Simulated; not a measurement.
# Be5Au with B on a Be site: unfolded bands, part 2 of 2

Wanted: the spectral function A(k,E) of Be5Au with B on a Be site along the parent's path. Spin–orbit coupling is left out of the bands unless a step names it.

DFT, PBEsol, plane-wave PAW, default files, scalar-relativistic.

So far. Step 2 (The host crystal): At -1.5 GPa the cell is away from the equilibrium volume of this level: left free, it would shrink.

The database entry behind the starting cell is an old determination (1935), so it need not match the best structure at ambient conditions.

## 4. Effective bands (continued)

Shapes are the site's partial DOS without matrix elements, which overweights lines from ligand s bands. Intensity against emission energy less the core level's binding energy, zero at the Fermi level; read off at these points; values in % of the unpolarised maximum:

| emission energy less the core level's binding energy (eV) | Au L-beta5 | B K |
| --- | --- | --- |
| -13.50 | 17.8 | 0.696 |
| -13.00 | 20.3 | 0.879 |
| -12.50 | 23.3 | 1.19 |
| -12.00 | 27.0 | 1.84 |
| -11.50 | 31.4 | 3.04 |
| -11.00 | 36.8 | 5.51 |
| -10.50 | 43.2 | 11.0 |
| -10.00 | 50.9 | 17.7 |
| -9.50 | 59.6 | 22.6 |
| -9.00 | 69.4 | 27.6 |
| -8.50 | 79.4 | 40.0 |
| -8.00 | 88.6 | 55.0 |
| -7.50 | 95.8 | 52.0 |
| -7.00 | 99.6 | 45.6 |
| -6.82 | 100.0 | 44.8 |
| -6.50 | 99.3 | 43.2 |
| -6.00 | 95.1 | 37.7 |
| -5.50 | 88.1 | 43.7 |
| -5.00 | 79.4 | 73.0 |
| -4.50 | 70.4 | 99.2 |
| -4.42 | 69.0 | 99.8 |
| -4.00 | 61.7 | 83.9 |
| -3.50 | 53.8 | 74.7 |
| -3.00 | 46.7 | 66.2 |
| -2.50 | 40.5 | 56.6 |
| -2.00 | 35.2 | 34.0 |
| -1.50 | 30.7 | 29.6 |
| -1.00 | 26.8 | 25.0 |
| -0.50 | 23.4 | 32.2 |
| 0.00 | 20.6 | 21.6 |
| 0.50 | 18.1 | 2.27 |
| 1.00 | 15.9 | 1.01 |

Window up to 6.0 eV. Shell moments, by row:

```
element  shell  occupied states an atom  centre of occupied part (eV)  rms width of occupied part (eV)  centre up to the window's top (eV)  rms width up to the window's top (eV)
     Au     6s                    1.378                        -7.303                            2.662                              -4.936                                  4.992
     Au    6p*                   0.6433                        -3.346                            2.215                               1.165                                  3.794
     Au     5d                    9.656                        -6.575                            1.374                              -6.306                                  2.069
      B     2s                    1.445                        -8.229                            3.156                              -5.785                                  5.315
      B     2p                    3.803                        -5.013                            2.551                              -2.965                                  4.189
     Be     2s                    1.119                        -6.437                            2.895                              -3.229                                  5.244
     Be    2p*                   0.6199                        -3.197                            2.069                               1.272                                  3.686
```

The broadened DOS, unweighted empty DOS by E, zero at the Fermi level; read off at these points:

```csv
E (eV),"broadened DOS, unweighted empty DOS (states/eV/cell)"
-0.93,3.0e-5
-0.62,0.00662
-0.33,0.234
-0.03,1.60
0.28,3.22
0.57,3.51
0.88,3.64
1.18,4.77
1.48,6.26
1.77,6.70
2.08,6.97
2.38,7.41
2.67,7.98
2.98,7.17
3.27,7.61
3.58,8.12
3.88,8.20
4.17,7.68
4.47,7.81
4.78,9.45
4.97,9.76
5.08,9.61
5.38,8.47
```

The spectra weight each projected shell by its atomic cross section (Dirac–Hartree–Slater) and angular factor, for linear light with the analyser at 54.7° from the polarisation. Broadening, on top of any smearing of the DOS itself: a Gaussian of 0.15 eV and a Lorentzian of 0.2 eV plus 0.05 times the binding energy (full widths), Fermi edge at 77 K. Curves are cut 10 eV under the photon energy, above any shell that the free atom's threshold puts out of reach, or at the lower edge of the window: 11.2 eV at 21.2 eV, 13.8 eV at 150 eV, 13.8 eV at 1486.7 eV, 13.8 eV at 5414.7 eV and 13.8 eV at 9251.7 eV. A star in tables and legends marks shells that hold the states left over by the projection (16.8 % of the filled ones), a stand-in for orbitals that the files don't project on. Dipole terms alone, which is rough above 3 keV; no background, satellites or final-state effects.

How the area divides among the shells (%):

| shell | 21.2 eV | 150 eV | 1486.7 eV | 5414.7 eV | 9251.7 eV |
| --- | --- | --- | --- | --- | --- |
| Au 6s | 0.3 | 2.0 | 1.6 | 3.4 | 5.8 |
| Au 5d | 81.0 | 63.5 | 97.0 | 95.8 | 93.2 |
| B 2s | 0.6 | 4.3 | 0.2 | 0.1 | 0.1 |
| B 2p | 4.2 | 1.7 | 0.0 | 0.0 | 0.0 |
| Be 2s | 9.9 | 27.2 | 1.0 | 0.3 | 0.3 |
| Be 2p* | 3.6 | 1.0 | 0.0 | 0.0 | 0.0 |

States with weight above 0.08 nearest the zero at Γ of the zone, within the window kept, -9.0 to 3.9 eV (levels that the program groups as degenerate share a row):

| E (eV) | weight, total |
| --- | --- |
| -3.94 | 0.27 |
| -2.13 | 0.18 |
| -1.81 | 1.04 |
| -1.41 | 0.85 |
| -1.37 | 0.91 |
| 1.20 | 0.92 |
| 1.68 | 0.96 |
| 1.75 | 1.91 |
| 2.95 | 1.27 |
| 3.75 | 0.81 |

States with weight above 0.08 nearest the zero at X of the zone, within the window kept, -9.0 to 3.9 eV (levels that the program groups as degenerate share a row):

```csv
E (eV),"weight, total"
-5.01,0.66
-4.84,0.66
-4.82,0.33
-4.79,0.10
-3.94,0.24
-3.45,0.66
-2.13,0.27
-1.81,0.32
-1.37,0.36
2.95,0.24
```

The largest force component on a free atom is 0.023 eV/Å, so the atoms are at rest for these settings too. At the Fermi level the DOS is 3.86 states/eV a cell.

## 5. Results

- least gap of the main run, on its meshes and path: under 0.05 eV or none
- weight of the stored levels near the edges (6 eV each way at most) held by levels of under half a state: 42 %, in 15.2 levels a point
- strongest listed peak within 13 eV of the zero, at 1486.7 eV: 6.6 eV binding, mostly Au 5d
- strongest listed peak within 13 eV of the zero, at 21.2 eV: 6.6 eV binding, mostly Au 5d
- Au 5d centre of the filled part: -6.57 eV (9.7 states an atom)

In words: In Be5Au with B on a Be site, 31 % of the unfolded weight of the stored levels near the edges (6 eV each way at most) lies in levels of weight 0.8 or more, which follow one band of the small cell, and 42 % in levels under 0.5 (counting the strongest levels, 40 or so a point); close or degenerate levels can share a band's weight without a visible splitting, and the cell has no clear gap on its mesh. At 21.2 eV the valence spectrum has its highest listed peak within 10.8 eV at 6.6 eV (Au 5d). At 1486.7 eV the valence spectrum has its highest listed peak within 13 eV at 6.6 eV (Au 5d). The shell named is the one with most of the intensity, cross sections included, not always the one with most states there. Semilocal functionals put filled localised shells such as Au 5d too near the top of the filled states. Spin–orbit coupling is left out, which matters for the heavy atoms here. Point labels of the unfolded spectra are those of the small cell's ideal zone; band tables of other cells use their own zones, and a strained cell shifts the points a little. One cell of 24 atoms and one direction of each star were sampled; over many such cells the split levels would merge into broadened bands.

What the underlying runs cost (PBEsol, k-mesh 6×6×6, cutoff 420 eV), all on 4 threads of AMD EPYC 7B13 (Zen 3), shared host:

| run | formula | atoms | wall time |
| --- | --- | --- | --- |
| SCF | Be5Au | 6 | 0.57 s |
| relaxation of atoms | Be19BAu4 | 24 | 33 s |
| SCF, states at listed k-points and DOS | Be19BAu4 | 24 | 35 s |

[Logs are printed without paths, hosts, clocks, repeated set-up lines and the standing remarks that a program may print on its own settings, such as how far it seeks lower states.]

[Hosts, paths, dates, database ids (printed as entryN), source tags and the programs' standing remarks are cut or masked in the printed files.]

[Maps of the electrostatic potential energy from the program leave out the sawtooth potential of an applied field or a dipole correction, so their vacuum need not be flat; work functions include it.]
